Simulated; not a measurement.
**Levels of theory for the phonons of YB6 (Pm-3m)**

Which level is worth its cost for the vibrations of YB6 (Pm-3m)?

Main program and level: unnamed code; DFT PBEsol, scalar-relativistic, plane waves, PAW, in the first sound run; inputs show where later runs differ.

The database entry behind the starting cell differs from later determinations by our own check (about 0.3 % long, ideal inner coordinate), so it need not match the best structure at ambient conditions.

## (1) Starting point

Symmetry: Pm-3m, No. 221, cubic system. Conventional cell: a = 4.113 Å, b = 4.113 Å, c = 4.113 Å, α = 90.00°, β = 90.00°, γ = 90.00°. Nearest to Y lie 24 B at 3.03 Å. Nearest to B lie 6 B at 1.70 to 2.41 Å and 4 Y at 3.03 Å. Farther neighbours are not listed.

## (2) Rough relaxation

The start is far from rest, so a relaxation with loose tolerances brings it close first.

input.yaml

```yaml
crystal:
  lattice:
    - [4.113, 0.0, 0.0]
    - [0.0, 4.113, 0.0]
    - [0.0, 0.0, 4.113]
  atoms:
    - { symbol: "Y", position: [0.0, 0.0, 0.0] }
    - { symbol: B, position: [0.207, 0.5, 0.5] }
    - { symbol: B, position: [0.5, 0.207, 0.5] }
    - { symbol: B, position: [0.793, 0.5, 0.5] }
    - { symbol: B, position: [0.5, 0.793, 0.5] }
    - { symbol: B, position: [0.5, 0.5, 0.207] }
    - { symbol: B, position: [0.5, 0.5, 0.793] }
kpoints:
  mp_grid: { grid: [6, 6, 6] }
hamiltonian:
  xc: pbesol
scf:
  occupations: { method: gaussian, width: 0.1 }
output:
  forces: true
  stress: true
  eigenvalues: true
relax:
  adjacent_minimum: "off"
  f_tol: 0.05
  max_steps: 80
  cell: { stress_tol: 0.5 }
```

The run is started by

```sh
dft run input.yaml --threads 4 --pin off --max-ram 16384MiB --backend cpu --events-out ev --progress --plain --runs-dir out
```

Numbers of over 12 decimals in the logs are rounded to 6 here.

Log:

```text
The last accepted step is kept in <dir> (removed where the run ends without a failure and the disk answers)
Engine: dft, aarch64-unknown-linux-gnu
Pseudopotentials: kind: paw
Pseudopotential: Y, paw, valence charge 11, recommended cutoff 420 eV (normal), Y.paw
Pseudopotential: B, paw, valence charge 3, recommended cutoff 420 eV (normal), B.paw
Functional definition: PBEsol
  exchange = pbesol_x
[...]
- [4.076431, 0, 0]
    - [0, 4.076431, 0.0]
    - [0, 0.0, 4.076431]
  atoms:
    - { symbol: Y, position: [1.0242888087112546e-18, 6.625397510391029e-19, 6.025228286536795e-19] }
    - { symbol: B, position: [0.198911, 0.5, 0.5] }
    - { symbol: B, position: [0.5, 0.198911, 0.5] }
    - { symbol: B, position: [0.801089, 0.5, 0.5] }
    - { symbol: B, position: [0.5, 0.801089, 0.5] }
    - { symbol: B, position: [0.5, 0.5, 0.198911] }
    - { symbol: B, position: [0.5, 0.5, 0.801089] }
[key lines of the parts left out:]
SCF converged after 3 iterations
Free energy (F): -4713.882020 eV
Fermi energy:    11.649298 eV
P = ⅓ Tr σ = -0.0800 GPa (-0.800 kbar)
```

Run time: 3.4 s. Hardware: 4 threads of Arm Neoverse V1, shared host; peak memory 0.37 GiB.

Step by step:

```csv
step,energy less that of the first step (eV),largest force component (eV/Å),pressure (GPa),volume (Å³)
1,0.0000,2.1727,-1.96,69.58
2,-0.1994,0.9831,1.68,67.43
3,-0.2381,0.0224,0.98,67.37
4,-0.2386,0.0053,-0.02,67.74
5*,-0.2362,0.0059,-0.08,67.74
```

Relaxation steps marked * repeat the geometry before them on a plane-wave basis chosen anew for their cell, so energy and pressure can jump there.

The run keeps the 48 symmetry operations that it works with, so distortions that break them were not tested.

```
conventional cell, symmetrised  before  after  change
                         a (Å)   4.113  4.076  -0.9 %
                         b (Å)   4.113  4.076  -0.9 %
                         c (Å)   4.113  4.076  -0.9 %
              volume (Å³/atom)    9.94   9.68  -2.6 %
```

The atoms that moved most (Å, as changes of fractional coordinates times the final cell):

| atom | dx | dy | dz | length |
| --- | --- | --- | --- | --- |
| B2 | -0.033 | 0.000 | 0.000 | 0.033 |
| B3 | 0.000 | -0.033 | 0.000 | 0.033 |
| B4 | 0.033 | 0.000 | 0.000 | 0.033 |
| B5 | 0.000 | 0.033 | 0.000 | 0.033 |
| B7 | 0.000 | 0.000 | 0.033 | 0.033 |
| B6 | 0.000 | 0.000 | -0.033 | 0.033 |

Final coordinates:

```
Y B
1.0
     4.07643    0.00000    0.00000
     0.00000    4.07643    0.00000
     0.00000    0.00000    4.07643
Y B
1 6
Direct
  0.00000 0.00000 0.00000
  0.19891 0.50000 0.50000
  0.50000 0.19891 0.50000
  0.80109 0.50000 0.50000
  0.50000 0.80109 0.50000
  0.50000 0.50000 0.19891
  0.50000 0.50000 0.80109
```

This step gave:

| Property | Result |
| --- | --- |
| pressure | -0.07997 GPa |
| volume per atom | 9.677 Å³ |
| gap on the k-mesh | 0 eV |

In this step the volume went from 9.94 to 9.68 Å³/atom.

## (3) Bringing the structure to rest

Harmonic phonons are second derivatives at a point where the forces vanish, and they are wanted at zero stress, so atoms and cell are relaxed first.

input.yaml

```yaml
crystal:
  lattice:
    - [4.0764313952, 0.0, 0.0]
    - [0.0, 4.0764313952, 0.0]
    - [0.0, 0.0, 4.0764313952]
  atoms:
    - { symbol: "Y", position: [0.0, 0.0, 0.0] }
    - { symbol: B, position: [0.1989111067, 0.5, 0.5] }
    - { symbol: B, position: [0.5, 0.1989111067, 0.5] }
    - { symbol: B, position: [0.8010888933, 0.5, 0.5] }
    - { symbol: B, position: [0.5, 0.8010888933, 0.5] }
    - { symbol: B, position: [0.5, 0.5, 0.1989111067] }
    - { symbol: B, position: [0.5, 0.5, 0.8010888933] }
kpoints:
  mp_grid: { grid: [10, 10, 10] }
hamiltonian:
  xc: pbesol
scf:
  occupations: { method: gaussian, width: 0.1 }
output:
  forces: true
  stress: true
  eigenvalues: true
  write_density: true
  write_potential: true
  elf: true
  volumetric_format: npy
relax:
  adjacent_minimum: "off"
  f_tol: 0.005
  max_steps: 80
  cell: { stress_tol: 0.05 }
```

Log:

```text
[...]
Crystal: 7 atoms, lattice volume = 67.739 Å³
Basis set: ecut = 420 eV, 1357 PW (Γ), exchange–correlation on 60×60×60 points (8 copies of the dense FFT grid, shifted against one another)
Bands: 22, of which v1, the nominal top of the filled ones, is band 15 counted from 1 (14 counted from 0)
Symmetry: 48 space group operations
[...]
k-points: 56 of 1000
[...]
SCF iter   1: F=—  HF=-4713.904883 eV  |F-HF|=—  |Δ(HF+E_count)|=         —  Δρ=5.24e-3  dr2=4.27e-2  ethr=1.77e-3  ⟨swp⟩=6.1  Hψ=6164  notcnv=0
[...]
SCF iter   6: F=-4713.892542 eV  HF=-4713.892542 eV  |F-HF|=5.33e-10  |Δ(HF+E_count)|=   1.46e-7  Δρ=4.59e-6  dr2=1.44e-8  ethr=3.45e-10  ⟨swp⟩=12.7  Hψ=8226  notcnv=0
SCF 1 converged in 6 iterations: F = -4713.892542 eV  dr2 = 1.44e-8
[...]
relax step   1: F+E_penalty+E_count = -4713.89254245 eV  Δ(F+E_penalty+E_count) = +0.000e0 eV  max|allowed force component| = 2.891e-2 eV/Å  Δτ_max = 0.0000 Å  P = -0.101 GPa  Ω = 67.739 Å³  (6 SCF iters, dr2 threshold 1.00e-7 eV, accepted)
Crystal: 7 atoms, lattice volume = 67.700 Å³
[...]
SCF iter   3: F=-4713.892649 eV  HF=-4713.892649 eV  |F-HF|=8.60e-9  |Δ(HF+E_count)|=   1.57e-6  Δρ=6.28e-6  dr2=2.98e-8  ethr=1.80e-10  ⟨swp⟩=7.1  Hψ=7420  notcnv=0
SCF 2 converged in 3 iterations: F = -4713.892649 eV  dr2 = 2.98e-8
relax step   2: F+E_penalty+E_count = -4713.89264942 eV  Δ(F+E_penalty+E_count) = -1.070e-4 eV  max|allowed force component| = 1.164e-2 eV/Å  Δτ_max = 0.0003 Å  P = -0.011 GPa  Ω = 67.700 Å³  energy of the carried Pulay correction = +6.163e-5 eV  (3 SCF iters, dr2 threshold 5.22e-8 eV, accepted)
Crystal: 7 atoms, lattice volume = 67.690 Å³
[...]
SCF iter   3: F=-4713.892672 eV  HF=-4713.892672 eV  |F-HF|=2.04e-9  |Δ(HF+E_count)|=   3.45e-7  Δρ=2.87e-6  dr2=6.43e-9  ethr=2.92e-11  ⟨swp⟩=6.6  Hψ=7004  notcnv=0
SCF 3 converged in 3 iterations: F = -4713.892672 eV  dr2 = 6.43e-9
relax step   3: F+E_penalty+E_count = -4713.89267161 eV  Δ(F+E_penalty+E_count) = -2.219e-5 eV  max|allowed force component| = 1.510e-3 eV/Å  Δτ_max = 0.0001 Å  P = +0.010 GPa  Ω = 67.690 Å³  energy of the carried Pulay correction = +7.802e-5 eV  (3 SCF iters, dr2 threshold 8.46e-9 eV, accepted)
[...]
SCF iter   3: F=-4713.892620 eV  HF=-4713.892620 eV  |F-HF|=4.55e-12  |Δ(HF+E_count)|=  1.00e-10  Δρ=3.01e-7  dr2=6.00e-11  ethr=1.00e-12  ⟨swp⟩=6.1  Hψ=6879  notcnv=0
SCF 4 converged in 3 iterations: F = -4713.892620 eV  dr2 = 6.00e-11
relax step   4: F+E_penalty+E_count = -4713.89261986 eV  Δ(F+E_penalty+E_count) = +5.176e-5 eV  max|allowed force component| = 1.605e-3 eV/Å  Δτ_max = 0.0000 Å  P = +0.008 GPa  Ω = 67.690 Å³  stress off target by 8.49e-3 GPa  SCF on the basis re-selected at this cell (its energy is not comparable with the rows above)  (3 SCF iters)
[...]
SCF converged after 3 iterations
Free energy (F): -4713.892620 eV
[...]
Internal energy: -4713.887419 eV  (E = F + TS)
E sigma→0 (E₀):  -4713.890019 eV
Entropy (-TS):   -0.005201 eV (-0.743 meV/atom)
Fermi energy:    11.612853 eV
[...]
--- Forces (eV/Å), atoms counted from 1 ---
  atom   1  Y      0.00000000     0.00000000    -0.00000000
  atom   2  B     -0.00160476    -0.00000000    -0.00000000
  atom   3  B     -0.00000000    -0.00160476    -0.00000000
  atom   4  B      0.00160476     0.00000000    -0.00000000
  atom   5  B      0.00000000     0.00160476     0.00000000
  atom   6  B      0.00000000    -0.00000000    -0.00160476
  atom   7  B     -0.00000000     0.00000000     0.00160476
  max |Σ_I F_I| component: 2.41e-17 eV/Å
--- Stress (GPa, compression-positive) ---
        0.008491       0.000000      -0.000000
        0.000000       0.008491       0.000000
       -0.000000       0.000000       0.008491
  P = ⅓ Tr σ = 0.0085 GPa (0.085 kbar)
--- Band table (eV; the first three rows and the last of 56) ---
  k-point 0: bands = [... 11 lower, 9.6264, 9.6264, 9.6264, 12.6386, 12.6386, 12.7196, 12.7196, 12.7196, ... 3 higher]
  k-point 1: bands = [... 11 lower, 9.3289, 9.3289, 9.6757, 11.5500, 12.7326, 13.1015, 13.1015, 13.8716, ... 3 higher]
  k-point 2: bands = [... 11 lower, 8.7433, 8.7433, 9.8149, 10.5453, 12.9977, 13.5030, 13.5030, 14.1717, ... 3 higher]
  k-point 55: bands = [... 11 lower, 9.0717, 9.0717, 9.0717, 14.2720, 14.5028, 14.5028, 14.8208, 14.8208, ... 3 higher]
--- Relaxed structure (3 steps of the walk, 3 accepted, 1 SCFs on fresh bases) ---
[...]
cell:  # Å, volume = 67.6900 Å³
    - [4.075444, 0, 0.0]
    - [0, 4.075444, 0]
    - [0.0, 0, 4.075444]
  atoms:
    - { symbol: Y, position: [0, 0, 0] }
    - { symbol: B, position: [0.198811, 0.5, 0.5] }
    - { symbol: B, position: [0.5, 0.198811, 0.5] }
    - { symbol: B, position: [0.801189, 0.5, 0.5] }
    - { symbol: B, position: [0.5, 0.801189, 0.5] }
    - { symbol: B, position: [0.5, 0.5, 0.198811] }
    - { symbol: B, position: [0.5, 0.5, 0.801189] }
```

Wall time 6.7 s (4 threads); peak memory 0.42 GiB.

Little changed from the start: no atom moved by 0.005 Å and no cell edge by 0.1 %.

Numbers from this step:

| Quantity | Value |
| --- | --- |
| pressure | 0.008491 GPa |
| volume per atom | 9.670 Å³ |

Valence density in the ac plane at fractional y = 0.500, with atoms of B within 0.2 Å of it. It is the smooth field of the valence electrons, not physical close to the nuclei.

Values in e/Å³, 14 rows by 14 columns, each cell a mean:
```
0.1 0.1 0.1 0.2 0.3 0.6 0.9 1.0 0.8 0.5 0.3 0.2 0.1 0.1
0.1 0.1 0.1 0.2 0.4 0.6 0.8 0.7 0.7 0.5 0.3 0.2 0.1 0.1
0.1 0.2 0.2 0.3 0.5 0.7 0.5 0.4 0.6 0.6 0.4 0.3 0.2 0.2
0.3 0.3 0.3 0.4 0.6 0.8 0.7 0.7 0.8 0.7 0.5 0.4 0.3 0.3
0.5 0.5 0.6 0.7 0.8 0.8 0.8 0.8 0.8 0.8 0.7 0.6 0.5 0.5
0.8 0.8 0.7 0.7 0.8 0.8 0.7 0.6 0.7 0.8 0.8 0.6 0.7 0.8
1.0 1.0 0.5 0.4 0.8 0.8 0.6 0.5 0.6 0.8 0.7 0.4 0.7 1.0
0.9 0.9 0.6 0.6 0.8 0.8 0.6 0.6 0.7 0.8 0.7 0.5 0.8 0.9
0.6 0.6 0.6 0.7 0.8 0.8 0.8 0.8 0.8 0.8 0.8 0.7 0.6 0.6
0.3 0.4 0.4 0.5 0.7 0.8 0.8 0.8 0.8 0.8 0.6 0.5 0.4 0.3
0.2 0.2 0.2 0.3 0.5 0.7 0.6 0.4 0.7 0.7 0.4 0.3 0.2 0.2
0.1 0.1 0.2 0.2 0.4 0.6 0.6 0.5 0.7 0.6 0.3 0.2 0.1 0.1
0.1 0.1 0.1 0.2 0.4 0.6 0.9 1.0 0.8 0.5 0.3 0.2 0.1 0.1
0.1 0.1 0.1 0.2 0.3 0.6 0.9 1.0 0.8 0.5 0.3 0.1 0.1 0.1
```
Columns run along a (4.1 Å), rows up along c (4.1 Å). Atoms in or near the plane, at fractional coordinates: B at (0.20, 0.50), B at (0.80, 0.50), B at (0.50, 0.20), B at (0.50, 0.80).

ELF in the ac plane at fractional y = 0.500, with atoms of B within 0.2 Å of it. It is the smooth field of the valence electrons, not physical close to the nuclei.

Values, 14 rows by 14 columns, each cell a mean:
```
0.12 0.13 0.22 0.38 0.62 0.75 0.81 0.82 0.80 0.73 0.53 0.33 0.17 0.13
0.16 0.18 0.27 0.41 0.54 0.50 0.32 0.27 0.38 0.52 0.50 0.37 0.22 0.17
0.32 0.33 0.42 0.55 0.61 0.42 0.05 0.00 0.16 0.50 0.61 0.51 0.37 0.33
0.55 0.51 0.53 0.65 0.75 0.64 0.24 0.12 0.39 0.69 0.74 0.61 0.50 0.53
0.80 0.68 0.46 0.55 0.75 0.73 0.51 0.42 0.61 0.75 0.69 0.50 0.52 0.73
0.90 0.72 0.21 0.20 0.52 0.60 0.43 0.36 0.50 0.61 0.39 0.16 0.38 0.80
0.94 0.72 0.06 0.01 0.25 0.42 0.29 0.23 0.36 0.42 0.12 0.00 0.27 0.82
0.92 0.72 0.12 0.07 0.38 0.51 0.36 0.29 0.43 0.51 0.24 0.05 0.32 0.81
0.83 0.70 0.41 0.47 0.72 0.71 0.51 0.42 0.60 0.73 0.64 0.42 0.50 0.75
0.66 0.59 0.54 0.65 0.79 0.72 0.38 0.25 0.52 0.75 0.75 0.61 0.54 0.62
0.38 0.38 0.45 0.58 0.65 0.47 0.07 0.01 0.20 0.55 0.65 0.55 0.41 0.38
0.21 0.23 0.32 0.45 0.54 0.41 0.12 0.06 0.21 0.46 0.53 0.42 0.27 0.22
0.12 0.14 0.23 0.38 0.59 0.70 0.72 0.72 0.72 0.68 0.51 0.33 0.18 0.13
0.11 0.12 0.21 0.38 0.66 0.83 0.92 0.94 0.90 0.80 0.55 0.32 0.16 0.12
```
Columns run along a (4.1 Å), rows up along c (4.1 Å). Atoms in or near the plane, at fractional coordinates: B at (0.20, 0.50), B at (0.80, 0.50), B at (0.50, 0.20), B at (0.50, 0.80).

Electrostatic potential energy in the ac plane at fractional y = 0.500, with atoms of B within 0.2 Å of it. With pseudopotentials it is smooth inside the atoms' cores, unlike the true potential.

Ten even steps from '_' (-52 eV) to '@' (13 eV), each cell a mean:
```
@@@@@@@@@@%%**++##%%@@@@@@@@
@@@@@@@@@@**::..--##@@@@@@@@
@@@@@@@@%%++____::**@@@@@@@@
@@@@@@@@%%**::..--##@@@@@@@@
@@%%****##%%****##%%##**##%%
%%**::::++##%%%%%%##--::--##
##==____--##%%%%%%**..__..++
%%++..__--##%%%%%%**::__::**
@@%%++++##%%######%%**++**%%
@@@@%%%%%%##----++##%%%%@@@@
@@@@@@@@%%++____::**@@@@@@@@
@@@@@@@@%%++..__::**@@@@@@@@
@@@@@@@@@@%%++==**%%@@@@@@@@
@@@@@@@@@@@@%%##%%@@@@@@@@@@
```
Columns run along a (4.1 Å; values clipped at the 3rd and 97th percentile), rows up along c (4.1 Å). Atoms in or near the plane, at fractional coordinates: B at (0.20, 0.50), B at (0.80, 0.50), B at (0.50, 0.20), B at (0.50, 0.80).

In this step the volume went from 9.68 to 9.67 Å³/atom.

## (4) Tight relaxation

Phonons need a cell at rest on their own settings, so the relaxation is repeated with tight tolerances on forces and stress, using the mesh and the filling of the phonon run that follows.

input.yaml

```yaml
crystal:
  lattice:
    - [4.0754436935, 0.0, 0.0]
    - [0.0, 4.0754436935, 0.0]
    - [0.0, 0.0, 4.0754436935]
  atoms:
    - { symbol: "Y", position: [0.0, 0.0, 0.0] }
    - { symbol: B, position: [0.1988113177, 0.5, 0.5] }
    - { symbol: B, position: [0.5, 0.1988113177, 0.5] }
    - { symbol: B, position: [0.8011886823, 0.5, 0.5] }
    - { symbol: B, position: [0.5, 0.8011886823, 0.5] }
    - { symbol: B, position: [0.5, 0.5, 0.1988113177] }
    - { symbol: B, position: [0.5, 0.5, 0.8011886823] }
kpoints:
  mp_grid: { grid: [12, 12, 12] }
hamiltonian:
  xc: pbesol
scf:
  occupations: { method: methfessel_paxton, width: 0.2 }
output:
  forces: true
  stress: true
  eigenvalues: true
relax:
  adjacent_minimum: "off"
  f_tol: 0.001
  max_steps: 60
  cell: { stress_tol: 0.01 }
```

Log:

```text
[...]
Crystal: 7 atoms, lattice volume = 67.690 Å³
Basis set: ecut = 420 eV, 1357 PW (Γ), exchange–correlation on 60×60×60 points (8 copies of the dense FFT grid, shifted against one another)
Bands: 22, of which v1, the nominal top of the filled ones, is band 15 counted from 1 (14 counted from 0)
Symmetry: 48 space group operations
[...]
k-points: 84 of 1728
[...]
cell:  # Å, volume = 67.6943 Å³
    - [4.075530, 0.0, 0.0]
    - [0.0, 4.075530, 0.0]
    - [0.0, 0.0, 4.075530]
  atoms:
    - { symbol: Y, position: [0, 0, 0] }
    - { symbol: B, position: [0.198799, 0.5, 0.5] }
    - { symbol: B, position: [0.5, 0.198799, 0.5] }
    - { symbol: B, position: [0.801201, 0.5, 0.5] }
    - { symbol: B, position: [0.5, 0.801201, 0.5] }
    - { symbol: B, position: [0.5, 0.5, 0.198799] }
    - { symbol: B, position: [0.5, 0.5, 0.801201] }
[key lines of the parts left out:]
SCF converged after 4 iterations
Free energy (F): -4713.889623 eV
Fermi energy:    11.669383 eV
P = ⅓ Tr σ = -0.0007 GPa (-0.007 kbar)
```

Run time: 7.9 s. Hardware: 4 threads; peak memory 0.44 GiB.

Little changed from the start: no atom moved by 0.005 Å and no cell edge by 0.1 %.

Numbers from this step:

* pressure: -7.01e-4 GPa
* volume per atom: 9.671 Å³

The largest force component left is 0.063 meV/Å and the pressure is -0.001 GPa, within the tolerances set. The cell now holds 9.67 Å³/atom.

[end of part 1 of 2]

[Logs are printed without paths, hosts, clocks, repeated set-up lines and the standing remarks that a program may print on its own settings, such as how far it seeks lower states.]

[Hosts, paths, dates, database ids (printed as entryN), source tags and the programs' standing remarks are cut or masked in the printed files.]
